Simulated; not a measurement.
# Collinear magnetic orders of La2InNi2

Wanted: the moments of La2InNi2 and the energy of each order that was tried.

Program: an electronic-structure code. Level of theory: PBE; plane-wave spin-polarised DFT, collinear, default PAW files, self-consistent single point. Results are calculated unless marked as measured.

### 1. The starting structure

Symmetry: P4/mbm, No. 127, tetragonal system. The conventional cell has a = 7.586 Å, b = 7.586 Å, c = 3.851 Å, α = 90.00°, β = 90.00°, γ = 90.00°. Nearest to La lie 6 Ni at 2.92 to 2.98 Å. In has 4 Ni at 3.02 Å nearest. Nearest to Ni lie 1 Ni at 2.57 Å and 6 La at 2.92 to 2.98 Å and 2 In at 3.02 Å. Farther neighbours are not listed.

Coordinates:

```cif
data_structure
_symmetry_space_group_name_H-M 'P4/mbm'
_symmetry_Int_Tables_number 127
_cell_length_a 7.5862
_cell_length_b 7.5862
_cell_length_c 3.8511
_cell_angle_alpha 90.000
_cell_angle_beta 90.000
_cell_angle_gamma 90.000
_cell_volume 221.63
loop_
_atom_site_label
_atom_site_type_symbol
_atom_site_symmetry_multiplicity
_atom_site_Wyckoff_symbol
_atom_site_fract_x
_atom_site_fract_y
_atom_site_fract_z
_atom_site_occupancy
La1 La 4 h 0.17542 0.67542 0.50000 1
In1 In 2 a 0.50000 0.50000 0.00000 1
Ni1 Ni 4 g 0.61998 0.11998 0.00000 1
```

### 2. Run 1 (ferro ++++)

The first start has every moment pointing the same way.

Input file input.yaml:

```yaml
crystal:
  lattice:
    - [7.58619716, 0.0, 0.0]
    - [0.0, 7.58619716, 0.0]
    - [0.0, 0.0, 3.85114637]
  atoms:
    - { symbol: La, position: [0.17541682, 0.67541682, 0.5] }
    - { symbol: La, position: [0.82458318, 0.32458318, 0.5] }
    - { symbol: La, position: [0.32458318, 0.17541682, 0.5] }
    - { symbol: La, position: [0.67541682, 0.82458318, 0.5] }
    - { symbol: In, position: [0.5, 0.5, 0.0] }
    - { symbol: In, position: [0.0, 0.0, 0.0] }
    - { symbol: Ni, position: [0.61998069, 0.11998069, 0.0], spin: 1.0 }
    - { symbol: Ni, position: [0.38001931, 0.88001931, 0.0], spin: 1.0 }
    - { symbol: Ni, position: [0.88001931, 0.61998069, 0.0], spin: 1.0 }
    - { symbol: Ni, position: [0.11998069, 0.38001931, 0.0], spin: 1.0 }
magnetization:
  spin_polarized: true
kpoints:
  mp_grid: { grid: [6, 6, 12] }
hamiltonian:
  xc: pbe
scf:
  occupations: { method: fermi_dirac, width: 0.05 }
  lower_state_search: "off"
checkpoint:
  write: ground.run
  compress: false
  write_wavefunctions: false
  write_every: 100000
```

Command:

```bash
$ dft run input.yaml --threads 4 --pin off --max-ram 15360MiB --backend cpu --events-out ev --progress --plain --runs-dir out
```

Numbers of over 12 decimals in the logs are rounded to 6 here.

What it wrote:

```text
Engine: dft, aarch64-unknown-linux-gnu
Pseudopotentials: kind: paw
Pseudopotential: La, paw, valence charge 11, recommended cutoff 420 eV (normal), La.paw
Pseudopotential: In, paw, valence charge 13, recommended cutoff 420 eV (normal), In.paw
Pseudopotential: Ni, paw, valence charge 18, recommended cutoff 420 eV (normal), Ni.paw
Functional definition: PBE
  parameter kappa = 0.804
  parameter beta = 0.066725
  exchange = pbe_x(kappa = kappa, mu = beta*pi^2/3)
  correlation = pbe_c(beta = beta)
Crystal: 10 atoms, lattice volume = 221.635 Å³
Basis set: ecut = 420 eV, 4333 PW (Γ)
Bands: 88, of which v1, the nominal top of the filled ones, is band 71 counted from 1 (70 counted from 0)
Symmetry: 16 space group operations
Space group: P4/mbm (ITA 127), of the structure as read, at distance tolerance 6.1e-5 Å
Magnetic group: BNS 127.387 (UNI 1047), of the structure as read, at distance tolerance 6.1e-5 Å
k-points: 70 of 432
Non-local potential: La, projectors of the file, l = 0: 3, l = 1: 2, l = 2: 2, l = 3: 3
Non-local potential: In, projectors of the file, l = 0: 2, l = 1: 2, l = 2: 2, l = 3: 2
Non-local potential: Ni, projectors of the file, l = 0: 3, l = 1: 2, l = 2: 3, l = 3: 1
PAW form: soft (Blöchl's): semilocal exchange-correlation on the pseudo side does not see the compensation charge
PAW one-centre angular grid: La, 590 points (default); XC on 64 Gauss nodes
PAW one-centre angular grid: In, 590 points (default); XC on 64 Gauss nodes
PAW one-centre angular grid: Ni, 590 points (default); XC on 64 Gauss nodes
Initial density: superposition of atomic densities (chi_scale 0.1, normalization cell, long waves kept (reshape's long-wave potential 0.00 eV rms))
Starting moments: Σ|m| = 4 μB on 4 of 10 sites
Initial wavefunctions: pseudopotential atomic-orbital guess
Functional: x = pbe(κ = 0.804, μ = 0.219515), c = pbe(β = 0.066725)
SCF iter   1: F=—  HF=-59560.836644 eV  |F-HF|=—  |Δ(HF+E_count)|=         —  Δρ=4.56e-2 (↑4.41e-2 ↓4.56e-2)  dr2=8.18e0  dr2_m=3.51e0  M=0.769 μB ∫|m|=1.428 μB  β_m=0.30  ethr=3.10e-3  ⟨swp⟩=6.6  Hψ=54268  notcnv=0  defer=6
preconditioner: auto → Kerker (q_TF=auto, 2.533 Å⁻¹)  [metal: Δε(μ)=0.008 eV  Ē_g=8.940 eV  σ=0.050 eV  W_gap=0.04  n_scr=70 (ndim 8)  ℏωp=25.2 eV  f_vac=0.000  D(μ)=7.43/eV (n_scr^D=50)]
spin=Collinear: Kerker preconditioning applied to the charge; magnetization (m = ρ↑ − ρ↓) channel mixes plain (no charge-response kernel on spin).
SCF iter   2: F=—  HF=-59560.228741 eV  |F-HF|=—  |Δ(HF+E_count)|=   6.08e-1  Δρ=3.98e-2 (↑3.10e-2 ↓3.98e-2)  dr2=5.51e0  dr2_m=2.24e0  M=0.541 μB ∫|m|=1.206 μB  β_m=0.30  ethr=3.10e-3  ⟨swp⟩=2.2  Hψ=15762  notcnv=0  defer=704
SCF iter   3: F=—  HF=-59559.486727 eV  |F-HF|=—  |Δ(HF+E_count)|=   7.42e-1  Δρ=4.11e-2 (↑4.11e-2 ↓8.20e-3)  dr2=2.35e0  dr2_m=9.63e-1  M=0.645 μB ∫|m|=1.330 μB  β_m=0.30  ethr=3.10e-3  ⟨swp⟩=5.0  Hψ=21176  notcnv=0  defer=707
SCF iter   4: F=—  HF=-59559.350669 eV  |F-HF|=—  |Δ(HF+E_count)|=   1.36e-1  Δρ=2.38e-2 (↑1.85e-2 ↓2.38e-2)  dr2=2.45e-1  dr2_m=8.65e-1  M=0.378 μB ∫|m|=0.976 μB  β_m=0.30  ethr=1.65e-3  ⟨swp⟩=3.1  Hψ=23030  notcnv=0  defer=727
SCF iter   5: F=—  HF=-59559.319783 eV  |F-HF|=—  |Δ(HF+E_count)|=   3.09e-2  Δρ=1.76e-2 (↑1.76e-2 ↓1.43e-2)  dr2=3.14e-2  dr2_m=5.17e-1  M=0.331 μB ∫|m|=0.874 μB  β_m=0.30  ethr=1.73e-4  ⟨swp⟩=3.1  Hψ=23340  notcnv=0  defer=727
SCF iter   6: F=—  HF=-59559.352864 eV  |F-HF|=—  |Δ(HF+E_count)|=   3.31e-2  Δρ=1.51e-2 (↑1.51e-2 ↓1.08e-2)  dr2=4.25e-2  dr2_m=3.39e-1  M=0.267 μB ∫|m|=0.757 μB  β_m=0.30  ethr=2.21e-5  ⟨swp⟩=2.1  Hψ=19010  notcnv=0  defer=727
SCF iter   7: F=—  HF=-59559.375827 eV  |F-HF|=—  |Δ(HF+E_count)|=   2.30e-2  Δρ=1.09e-2 (↑1.09e-2 ↓1.06e-2)  dr2=6.17e-4  dr2_m=2.33e-1  M=0.203 μB ∫|m|=0.642 μB  β_m=0.30  ethr=2.21e-5  ⟨swp⟩=3.3  Hψ=20864  notcnv=0  defer=757
SCF iter   8: F=—  HF=-59559.389811 eV  |F-HF|=—  |Δ(HF+E_count)|=   1.40e-2  Δρ=9.06e-3 (↑8.63e-3 ↓9.06e-3)  dr2=3.72e-4  dr2_m=1.59e-1  M=0.155 μB ∫|m|=0.549 μB  β_m=0.30  ethr=4.35e-7  ⟨swp⟩=2.1  Hψ=21702  notcnv=0  defer=757
Mixer restart at iter 8: flushing history
spin-set hold released at iteration 8 (site moments contracting): the magnetisation degrees of freedom join the quasi-Newton model from the next iteration; the mixer history was flushed
SCF iter   9: F=—  HF=-59559.399432 eV  |F-HF|=—  |Δ(HF+E_count)|=   9.62e-3  Δρ=7.35e-3 (↑7.21e-3 ↓7.35e-3)  dr2=1.28e-4  dr2_m=1.08e-1  M=0.120 μB ∫|m|=0.471 μB  β_m=0.47  ethr=2.62e-7  ⟨swp⟩=2.0  Hψ=18597  notcnv=0  defer=757
SCF iter  10: F=—  HF=-59559.419572 eV  |F-HF|=—  |Δ(HF+E_count)|=   2.01e-2  Δρ=3.86e-3 (↑6.03e-4 ↓3.86e-3)  dr2=1.85e-2  dr2_m=1.00e-2  M=0.013 μB ∫|m|=0.185 μB  β_m=0.42  ethr=9.03e-8  ⟨swp⟩=3.3  Hψ=29260  notcnv=0  defer=757
SCF iter  11: F=—  HF=-59559.419909 eV  |F-HF|=—  |Δ(HF+E_count)|=   3.37e-4  Δρ=4.06e-4 (↑4.06e-4 ↓2.49e-4)  dr2=1.26e-4  dr2_m=1.67e-4  M=-0.031 μB ∫|m|=0.078 μB  β_m=0.66  ethr=9.03e-8  ⟨swp⟩=2.6  Hψ=28524  notcnv=0  defer=747
SCF iter  12: F=—  HF=-59559.420283 eV  |F-HF|=—  |Δ(HF+E_count)|=   3.74e-4  Δρ=2.61e-4 (↑2.61e-4 ↓1.31e-4)  dr2=8.20e-5  dr2_m=5.79e-5  M=-0.019 μB ∫|m|=0.049 μB  β_m=0.83  ethr=8.90e-8  ⟨swp⟩=2.0  Hψ=21051  notcnv=0  defer=747
SCF iter  13: F=—  HF=-59559.420537 eV  |F-HF|=—  |Δ(HF+E_count)|=   2.54e-4  Δρ=3.17e-4 (↑3.17e-4 ↓2.26e-4)  dr2=5.04e-4  dr2_m=7.19e-6  M=-0.006 μB ∫|m|=0.017 μB  β_m=0.88  ethr=5.77e-8  ⟨swp⟩=2.0  Hψ=20239  notcnv=0  defer=749  recentre
SCF iter  14: F=—  HF=-59559.420520 eV  |F-HF|=—  |Δ(HF+E_count)|=   1.78e-5  Δρ=5.17e-5 (↑3.70e-5 ↓5.17e-5)  dr2=1.21e-5  dr2_m=4.17e-7  M=-0.002 μB ∫|m|=0.005 μB  β_m=0.94  ethr=5.77e-8  ⟨swp⟩=2.0  Hψ=15788  notcnv=0  defer=749
SCF iter  15: F=—  HF=-59559.420521 eV  |F-HF|=—  |Δ(HF+E_count)|=   9.42e-7  Δρ=2.47e-5 (↑1.21e-5 ↓2.47e-5)  dr2=2.29e-6  dr2_m=1.25e-7  M=-0.001 μB ∫|m|=0.002 μB  β_m=0.97  ethr=8.53e-9  ⟨swp⟩=1.9  Hψ=14928  notcnv=0  defer=749
iter 16 did not close the SCF: its close was put off for a magnetic moment that had not settled (scf_convergence_deferred on its scf_iter line)
SCF iter  16: F=-59559.420521 eV  HF=-59559.420521 eV  |F-HF|=7.35e-10  |Δ(HF+E_count)|=   1.13e-7  Δρ=9.78e-7 (↑6.80e-7 ↓9.78e-7)  dr2=6.85e-10  dr2_m=1.14e-9  M=-0.000 μB ∫|m|=0.000 μB  β_m=0.95  ethr=7.04e-11  ⟨swp⟩=13.5  Hψ=58854  notcnv=0
SCF iter  17: F=-59559.420521 eV  HF=-59559.420521 eV  |F-HF|=6.98e-10  |Δ(HF+E_count)|=   2.30e-9  Δρ=4.22e-7 (↑3.26e-7 ↓4.22e-7)  dr2=9.93e-10  dr2_m=4.34e-11  M=-0.000 μB ∫|m|=0.000 μB  ethr=1.00e-12  ⟨swp⟩=2.1  Hψ=37306  notcnv=0
WARN: the starting moments were not kept: the SCF closed with an absolute magnetisation of 2.8e-5 μB, where they sum to 4 μB in size (4 sites). That is at most 0.1 of that sum. Measured as dr2_m measures the in/out step, that magnetisation stands 2.3e-11 eV from none, at or under the dr2_threshold of 1.0e-7 eV: it is no larger than a step whose dr2_m would equal this threshold. The system may hold no moment; this SCF [...]
SCF 1 converged in 17 iterations: F = -59559.420521 eV  dr2 = 9.93e-10
  greatest PAW one-centre occupation: 1.001 electrons in one spin orbital (limit 2), on the Ni atom at site 7 (counted from 0), in its partial waves of l = 1
SCF converged after 17 iterations
Magnetization: -0.0000 μB (71.0000 up, 71.0000 down)
Absolute magnetization: 0.0000 μB (∫|ρ↑−ρ↓|, with the PAW one-centre terms)
Spin contamination: 0.0000 ħ² per cell (⟨S²⟩ above its minimum at these occupations)
Per-site moments (μB) at R_I (Å): [(-1.0035885427574314e-7, 1.204486), (-1.0035885402092401e-7, 1.204486), (-1.003588542801381e-7, 1.204486), (-1.0035885410671799e-7, 1.204486), (5.301993849245151e-7, 1.247059), (5.301993848368958e-7, 1.247059), (-4.844714289695331e-7, 1.061951), (-4.844714286513792e-7, 1.061951), (-4.844714289721227e-7, 1.061951), (-4.844714287821071e-7, 1.061951)]
Free energy (F): -59559.420521 eV
Harris-Foulkes:  -59559.420521 eV  (|F-HF|=6.98e-10)
Internal energy: -59559.360281 eV  (E = F + TS)
E sigma→0 (E₀):  -59559.390401 eV
Entropy (-TS):   -0.060239 eV (-6.024 meV/atom)
Fermi energy:    13.375475 eV
--- Per-component energies (eV) ---
  E_band       = -1479.075185
  E_kinetic    = 2403.563826
  E_local      = -22370.956055  (includes V_loc(G=0)·N_el)
  E_nonlocal   = 3675.786793
  E_hartree    = 9519.559316
  E_xc         = -1329.696021
  E_vxc        = -1229.472066  (∫ρ·V_xc dr)
  E_paw        = -36512.896093  (= ΣΔE_a)
  E_vpaw       = -2997.124188  (= ΣTr[D̂ρ^β])
  E_aug_tail   = 0.002095  (compensation charges beyond the density's cutoff)
  E_ewald      = -14944.724142
  E_smearing   = -0.060239  (= −TS)
  E_closure    = -0.000000  (closes the sum)
  Σ components = -59559.420521   (vs F -59559.420521, Δ=0.00e0)
```

Elapsed: 1.9 min, on 4 threads of Arm Neoverse V1, shared host; peak memory 2 GiB; 7.5 min of CPU time.

Reading the cycles: dr2 is the Hartree energy of the density residual (eV), the measure of convergence; HF is the Harris–Foulkes estimate of the energy, which meets the free energy F at convergence.

The site moment vanishes on all atoms.

The run ends non-magnetic by the rule used here (no moment over 0.15 μB; the largest is 0.000).

### 3. Run 2 (antiferro ++−−)

Now an order with opposed moments, at the same cutoff and smearing.

Changes to input.yaml since step 2:

```diff
@@ -14,4 +14,4 @@
     - { symbol: Ni, position: [0.38001931, 0.88001931, 0.0], spin: 1.0 }
-    - { symbol: Ni, position: [0.88001931, 0.61998069, 0.0], spin: 1.0 }
-    - { symbol: Ni, position: [0.11998069, 0.38001931, 0.0], spin: 1.0 }
+    - { symbol: Ni, position: [0.88001931, 0.61998069, 0.0], spin: -1.0 }
+    - { symbol: Ni, position: [0.11998069, 0.38001931, 0.0], spin: -1.0 }
 magnetization:
```

What it wrote:

```text
[...]
Crystal: 10 atoms, lattice volume = 221.635 Å³
Basis set: ecut = 420 eV, 4333 PW (Γ)
Bands: 88, of which v1, the nominal top of the filled ones, is band 71 counted from 1 (70 counted from 0)
Symmetry: 8 space group operations
[...]
k-points: 91 of 432
[...]
Starting moments: Σ|m| = 4 μB on 4 of 10 sites
Starting magnetic order: altermagnet, d-wave, planar spin-momentum locking; spin-degenerate planes through Γ normal to [0 1 0], [1 0 0] of the run's lattice
[...]
SCF iter   1: F=—  HF=-59560.851022 eV  |F-HF|=—  |Δ(HF+E_count)|=         —  Δρ=4.39e-2 (↑4.39e-2 ↓4.39e-2)  dr2=8.16e0  dr2_m=3.35e0  M=0.000 μB ∫|m|=1.381 μB  β_m=0.30  ethr=3.10e-3  ⟨swp⟩=6.5  Hψ=70746  notcnv=0  defer=31
[...]
SCF iter  20: F=-59559.420521 eV  HF=-59559.420521 eV  |F-HF|=5.46e-10  |Δ(HF+E_count)|=  3.06e-10  Δρ=3.48e-7 (↑2.85e-7 ↓3.48e-7)  dr2=6.75e-10  dr2_m=3.15e-11  M=-0.000 μB ∫|m|=0.000 μB  ethr=3.23e-12  ⟨swp⟩=2.0  Hψ=38067  notcnv=0
[...]
SCF 1 converged in 20 iterations: F = -59559.420521 eV  dr2 = 6.75e-10
[...]
SCF converged after 20 iterations
Magnetization: -0.0000 μB (71.0000 up, 71.0000 down)
Absolute magnetization: 0.0000 μB (∫|ρ↑−ρ↓|, with the PAW one-centre terms)
[...]
Per-site moments (μB) at R_I (Å): [(6.394154125800812e-7, 1.204486), (6.394154126074451e-7, 1.204486), (-4.422213398674179e-7, 1.204486), (-4.422213399112441e-7, 1.204486), (6.272997975015924e-9, 1.247059), (6.272997549848439e-9, 1.247059), (6.298020451261962e-7, 1.061951), (6.298020455548989e-7, 1.061951), (-1.3862056975452942e-6, 1.061951), (-1.3862056977699171e-6, 1.061951)]
Free energy (F): -59559.420521 eV
[...]
Internal energy: -59559.360281 eV  (E = F + TS)
E sigma→0 (E₀):  -59559.390401 eV
Entropy (-TS):   -0.060239 eV (-6.024 meV/atom)
Fermi energy:    13.375475 eV
[...]
```

It took 2.5 min on 4 threads; peak memory 2.4 GiB; 10 min of CPU time.

The site moment vanishes on all atoms.

The run ends non-magnetic by the rule used here (no moment over 0.15 μB; the largest is 0.000).

### 4. Summary of results

| Quantity | Value |
| --- | --- |
| lowest state found | non-magnetic |
| starts that kept a moment | 0 of 2 |

**Reading.** None of the 2 starts keeps a moment, so these runs find no magnetism at this level; orders in larger cells may still exist. The runs' energies spread over under 0.001 meV an atom.

What this leaves open: Only free energies at a smearing of 0.05 eV are compared; with states at the Fermi level the differences shift at zero width. Only 1 distinct end states were reached, which is no proof of the ground state: further patterns and wavevectors are not in the ranking. The cell is a computed entry of a database, at its computed volume; whether it is the phase that this substance takes at low temperature was not checked, so the results belong to this structure alone. The program's own search for lower states was off in the run that this rests on.

[Logs and program files are shortened in this print: banners, set-up blocks, solver, clock and traceback lines can be left out without a mark of their own.]

[Logs are printed without paths, hosts, clocks, repeated set-up lines and the standing remarks that a program may print on its own settings, such as how far it seeks lower states.]

[Hosts, paths, dates, database ids (printed as entryN), source tags and the programs' standing remarks are cut or masked in the printed files.]

[Where a cell is said to come from a database of computed structures, the database is the Materials Project.]
